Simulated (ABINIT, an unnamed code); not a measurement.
Planning a run of ABINIT 10.8.3 on SrGaSiH (P3m1). The input:

```
acell 3*1.0 Angstrom
rprim 
  4.188100000006 -0.000000000001 0.000000000000
  -2.094050000002 3.627000993595 0.000000000000
  0.000000000000 0.000000000000 5.002500000000
ntypat 4
znucl 38 31 14 1
natom 4
typat 1 2 3 4
xred 
  0.000000000000 0.000000000000 0.000000000000
  0.666666666667 0.333333333333 0.549400000000
  0.333333333333 0.666666666667 0.444400000000
  0.666666666667 0.333333333333 0.903100000000
pp_dirpath "pseudos"
pseudos "Sr.upf, Ga.upf, Si.upf, H.upf"
ecut 45
ngkpt 3 3 2
nshiftk 1
shiftk 0 0 0
kptopt 1
chksymbreak 0
iscf -2
irdden 1
istwfk *1
nband 155
nbdbuf 14
tolwfr 1e-09
nstep 60
prtvol 0
indata_prefix "in"
outdata_prefix "out"
tmpdata_prefix "tmp"
```

```sh
OMP_NUM_THREADS=1 mpirun -n 4 abinit run.abi > log
```

How long will it take on 4 MPI ranks of Arm Neoverse V1, shared host, and how much memory?

It took 87 s; on shared hardware allow 43 s to 2.9 min. Peak host memory was 0.43 GiB.

[Paths, hosts, dates, memory and timing lines, banners, echoed tables and standing remarks are left out of the program output.]

[Logs are printed without paths, hosts, clocks, repeated set-up lines and the standing remarks that a program may print on its own settings, such as how far it seeks lower states.]

[Runs of the session that timed out or met a known fault of the program may be left out.]

[Hosts, paths, dates, database ids (printed as entryN), source tags and the programs' standing remarks are cut or masked in the printed files.]

[G0W0 gaps are taken among the corrected bands and points alone; a level outside them can change the order at an edge.]

[Where the unnamed code stands beside ABINIT at settings called matched, ABINIT's density can come from a denser mesh and the files from another edition; pairs whose starting gaps differed by over 0.03 eV were left out, so agreement reads better than it is.]
